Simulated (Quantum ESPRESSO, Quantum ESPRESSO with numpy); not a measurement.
# Band extrema and thermoelectric coefficients of GaAs, part 2 of 2

Wanted: the gap, valleys, effective masses and constant-relaxation-time transport of GaAs.

Quantum ESPRESSO 7.5; DFT PBEsol, scalar-relativistic, plane waves, GBRV ultrasoft pseudopotentials.

So far. Step 6 (Bands along a path): The path shows a direct gap of 0.44 eV (valence top at Γ, conduction bottom at Γ). Step 9 (Effective masses): The refined gap is 0.442 eV, within a few meV of the value on the ground-state mesh. The valence top is threefold here, which spin–orbit coupling would split.

## Step 10: Boltzmann transport at constant relaxation time

The bands are interpolated by star functions and summed on a fine mesh. With rigid bands and one relaxation time τ, the Seebeck coefficient is free of τ and the conductivities scale with it.

This step: DFT PBEsol, scalar-relativistic, plane waves, GBRV ultrasoft pseudopotentials (Quantum ESPRESSO with numpy post-processing).

This step gave:

```
hole density-of-states mass at 300 K     : 1.1 m_e, all valleys
electron density-of-states mass at 300 K : 0.0452 m_e, all valleys; rough where light
gap used                                 : 0.4419 eV
```

Rigid bands, constant relaxation time; rows that the mesh does not resolve are left out; x, y and z agree. Transport, by row:

```
T (K)  doping (cm^-3, + holes)  mu - E_VBM (eV)  S x (uV/K)  sigma/tau x (1/(Ω m s))  kappa_e/tau x (W/(m K s))  S² sigma/tau x (W/(m K² s))  R_H, B along z (cm³/C)  Lorenz number (1e-8 V²/K²)  conductivity mass (m_e)  minority/majority carriers  mean S with tau ~ 1/DOS (uV/K)
  300                 -1.00e21            1.347       -29.6                  1.35e20                    9.99e14                      1.19e11                 -0.0051                        2.46                    0.208                    6.80e-25                            17.7
  300                 -3.00e20            1.128       -42.1                  5.19e19                    3.67e14                      9.19e10                 -0.0179                        2.35                    0.163                    1.10e-20                           -18.8
  300                 -1.00e20            1.007       -69.4                  2.10e19                    1.53e14                      1.01e11                 -0.0586                        2.44                    0.134                    3.50e-18                            22.5
  300                  1.00e17           0.1466       735.9                  7.28e15                    4.60e10                       3.95e9                    82.4                         2.1                    0.387                     2.60e-5                           629.3
  300                  1.00e18           0.0868       538.2                  7.29e16                    4.43e11                      2.11e10                    8.24                        2.02                    0.386                     2.60e-7                           466.3
  300                  3.00e18           0.0578         444                  2.20e17                    1.33e12                      4.33e10                    2.73                        2.02                    0.385                     2.80e-8                           373.1
  300                  1.00e19           0.0247       342.2                  7.39e17                    4.44e12                      8.65e10                   0.808                           2                    0.381                     2.40e-9                           273.6
  300                  3.00e19          -0.0089       252.4                  2.27e18                    1.33e13                      1.45e11                   0.257                        1.96                    0.372                    2.10e-10                           191.3
  300                  1.00e20           -0.056       158.9                  7.95e18                    4.47e13                      2.01e11                  0.0694                        1.87                    0.354                    1.00e-11                           122.7
  300                  3.00e20          -0.1259        79.5                  2.44e19                    1.53e14                      1.54e11                  0.0204                        2.09                    0.347                    2.30e-13                            58.8
  300                  1.00e21           -0.282        36.9                  7.20e19                    5.19e14                      9.80e10                 0.00563                         2.4                    0.392                    1.70e-16                              19
  600                 -1.00e21            1.329       -57.2                  1.32e20                    1.98e15                      4.30e11                -0.00518                         2.5                    0.214                    6.30e-13                            13.1
  600                 -3.00e20            1.115       -82.6                  5.05e19                    7.12e14                      3.45e11                 -0.0181                        2.35                    0.167                    1.30e-10                            -8.5
  600                 -1.00e20           0.9825      -117.3                  2.03e19                    3.22e14                      2.79e11                 -0.0601                        2.65                    0.139                     5.20e-9                            67.8
  600                 -3.00e19           0.8633      -110.3                  8.18e18                    1.77e14                      9.96e10                   -0.22                        3.61                    0.103                     1.70e-7                            38.5
  600                  1.00e17           0.3249        -112                  5.32e16                    9.03e12                       6.67e8                   -45.6                        28.3                        -                        0.42                          -345.9
  600                  1.00e18           0.2335       521.8                  8.57e16                    6.24e12                      2.33e10                    2.39                        12.1                    0.333                       0.013                          -379.4
  600                  3.00e18            0.177       512.6                  2.36e17                    4.36e12                      6.20e10                    2.07                        3.08                    0.359                      0.0014                           -24.9
  600                  1.00e19           0.1136         420                  7.79e17                    8.59e12                      1.37e11                    0.67                        1.84                    0.362                     1.30e-4                           297.4
  600                  3.00e19           0.0534         327                  2.34e18                    2.44e13                      2.51e11                   0.222                        1.73                    0.361                     1.30e-5                           272.5
  600                  1.00e20          -0.0205       225.9                  7.86e18                    8.32e13                      4.01e11                  0.0646                        1.76                    0.359                     9.60e-7                           184.9
  600                  3.00e20          -0.1096       139.2                  2.34e19                    2.70e14                      4.53e11                  0.0203                        1.92                    0.362                     5.70e-8                           104.7
  600                  1.00e21          -0.2735        71.5                  7.13e19                    9.65e14                      3.64e11                 0.00559                        2.25                    0.395                    7.20e-10                            40.7
  900                 -3.00e20            1.089      -121.3                  4.82e19                    1.06e15                      7.10e11                 -0.0186                        2.44                    0.175                     4.80e-7                            22.9
  900                 -1.00e20           0.9422      -158.6                  1.93e19                    4.98e14                      4.84e11                 -0.0622                        2.87                    0.146                     9.50e-6                            51.3
  900                 -3.00e19            0.801      -165.2                  7.56e18                    2.61e14                      2.06e11                  -0.231                        3.83                    0.112                     2.00e-4                            -2.3
  900                 -1.00e19           0.6663      -162.2                  3.36e18                    1.17e14                      8.82e10                  -0.696                        3.86                   0.0843                      0.0033                           -66.4
  900                 -1.00e18           0.4559      -195.7                  6.88e17                    4.90e13                      2.63e10                   -3.97                        7.92                        -                        0.34                          -177.6
  900                 -1.00e17           0.4145      -153.9                  4.88e17                    5.93e13                      1.16e10                   -5.14                        13.5                        -                         0.9                          -210.2
  900                  1.00e17           0.4054        -136                  4.57e17                    6.23e13                       8.45e9                   -5.31                        15.2                        -                         0.9                          -218.3
  900                  1.00e18            0.368       -18.5                  3.71e17                    7.43e13                       1.28e8                    -5.1                        22.3                        -                        0.36                          -251.6
  900                  3.00e18           0.3102       246.1                  3.77e17                    7.48e13                      2.29e10                   -1.87                          22                        -                       0.085                            -292
  900                  1.00e19           0.2221         418                  8.13e17                    4.51e13                      1.42e11                   0.363                        6.16                     0.35                      0.0092                          -242.6
  900                  3.00e19           0.1348       367.9                  2.31e18                    4.73e13                      3.12e11                   0.198                        2.28                    0.367                       0.001                            72.7
  900                  1.00e20            0.032       271.3                  7.62e18                    1.25e14                      5.61e11                  0.0613                        1.82                     0.37                     8.10e-5                           198.5
  900                  3.00e20          -0.0798       183.1                  2.25e19                    3.83e14                      7.54e11                  0.0198                        1.89                    0.376                     6.40e-6                           138.4
  900                  1.00e21          -0.2588       103.5                  7.00e19                    1.34e15                      7.51e11                 0.00548                        2.13                    0.402                     1.90e-7                            64.3
```

Mean of the diagonal. The Seebeck coefficient by p-type doping:

```
p-type doping (cm^-3)  300 K (μV/K)  600 K (μV/K)  900 K (μV/K)
               1.0e17           736          -112          -136
               1.0e18           538           522         -18.5
               3.0e18           444           513           246
               1.0e19           342           420           418
               3.0e19           252           327           368
               1.0e20           159           226           271
               3.0e20          79.5           139           183
               1.0e21          36.9          71.5           104
```

The density of states by energy, zero at the valence-band maximum; read off at these points:

energy (eV), density of states (states/eV/cell) and a bar:
```
    -1.50       1.35 #############################
    -1.40       1.38 ##############################
    -1.30       1.24 ###########################
    -1.20       1.26 ###########################
    -1.10       1.10 ########################
    -1.00       0.81 ##################
    -0.94       0.83 ##################
    -0.90       0.72 ################
    -0.80       0.61 #############
    -0.70       0.54 ############
    -0.60       0.46 ##########
    -0.50       0.37 ########
    -0.40       0.34 #######
    -0.30       0.28 ######
    -0.20       0.20 ####
    -0.10       0.14 ###
     0.00       0.01 
     0.10       0.00 
     0.20       0.00 
     0.30       0.00 
     0.40       0.00 
     0.50       0.00 
     0.60       0.00 
     0.70       0.00 
     0.80       0.00 
     0.90       0.00 
     1.00       0.06 #
     1.10       0.06 #
     1.20       0.12 ###
     1.30       0.14 ###
     1.40       0.28 ######
     1.50       0.47 ##########
     1.60       0.62 #############
     1.70       0.72 ################
     1.80       0.84 ##################
     1.90       0.92 ####################
     1.92       1.06 #######################
```

The hot, lightly doped rows show conduction by both carriers. Its onset is set by the gap, which a semilocal level does not get right.

Settings: bands on 18×18×18 points, 1247 star functions (5 a point), sums on 108×108×108; no shift of the gap.

The thermal density-of-states mass of electrons, 0.045 mₑ, differs from 0.026 mₑ from the curvature and the valley count: the sum on the mesh is rough for so light a band.

## Step 11: Results

```json
{
  "gap": "0.442 eV, direct",
  "valence-band maximum": "Γ",
  "conduction-band minimum": "Γ",
  "electron masses (mₑ)": "0.0262, 0.0262, 0.0262",
  "hole masses along [100], from the top branch down (mₑ)": "0.34, 0.34, 0.026",
  "hole masses along [111], from the top branch down (mₑ)": "0.8, 0.8, 0.024",
  "Seebeck coefficient at 300 K, p-type 1e19 cm⁻³ (x, y, z)": "342, 342, 342 µV/K"
}
```

In words: GaAs has a direct gap of 0.44 eV at this level, from Γ to Γ, with conductivity masses of 0.026 mₑ (from the curvature) for electrons and 0.39 mₑ (thermal average) for holes. The conduction valley is nearly isotropic. It turns non-parabolic quickly (2.2 per eV), so the mass rises with filling. The valence top is 3-fold degenerate, so holes have several branches whose masses depend on direction. Spin–orbit coupling, left out here, would split a branch off, which lowers the hole density of states and the p-type Seebeck coefficient. At 1e20 cm⁻³ and 300 K the power factor over τ is larger for holes, by a factor of 2.0; equal relaxation times are assumed, which favours heavy bands. At low doping and high temperature, carriers excited across this gap cut the Seebeck coefficient and raise the Lorenz number. In a two-band k·p picture mₑ/m* = 1 + E_P/E_g, which gives a Kane energy of 16 eV: the mass scales with the gap, so a level that opens the gap makes the electrons heavier. Between 1e17 and 1e18 cm⁻³ the Seebeck coefficient of holes falls by 198 µV/K, the (k/e) ln 10 = 198 µV/K a decade of a non-degenerate gas. Semilocal functionals usually give gaps that are too small, and light masses that are too light along with them. Spin–orbit coupling is left out, which can shift and split bands of the heavier elements.

Computed beside measured:

| quantity | measured | PBEsol GBRV ultrasoft, Quantum ESPRESSO |
| --- | --- | --- |
| lattice constant a (Å) | 5.653 | 5.656 (+0.1 %) |
| band gap (direct gap) (eV) | 1.418 | 0.44 (-0.98 eV) |

Measured values from pmc:9457441 (2022) and arxiv:0805.2212 (2008).

**Verdict.** The lattice constant a is off by +0.1 %: good agreement. The band gap is off by -0.98 eV: a clear miss. Local and semilocal functionals usually give gaps below the measured ones. An optical gap can lie under the band gap by the exciton's binding. Zero-point and thermal motion shift the measured gap. The grades are ours: good and fair within 0.7 and 1.5 % for the lattice constant a. Zero-point motion and thermal expansion are not in the computed lattice constants.

Wall times in the study that this comes from, which may hold more runs than are used here (Quantum ESPRESSO's pw.x, PBEsol, GaAs, 2 atoms, cutoff 45 Ry), all on 8 MPI ranks of AMD EPYC 9B45 (Zen 5), shared host:

| run | k-mesh | dense mesh | runs | wall time |
| --- | --- | --- | --- | --- |
| SCF | 6×6×6 | – | 1 | 2.4 s |
| cell relaxation | 10×10×10 | – | 1 | 9.4 s |
| SCF | 10×10×10 | – | 1 | 3.6 s |
| states at fixed density | 18×18×18 | 18×18×18 | 1 | 5.7 s |
| bands at fixed density | – | – | 4 | 2.2 to 7 s each |

Each time is that of one step. Some steps read the files of earlier runs, which need not all be listed here.

[Launcher and loader lines and one remark on files are left out of these logs.]

[Logs are printed without paths, hosts, clocks, repeated set-up lines and the standing remarks that a program may print on its own settings, such as how far it seeks lower states.]

[Hosts, paths, dates, database ids (printed as entryN), source tags and the programs' standing remarks are cut or masked in the printed files.]
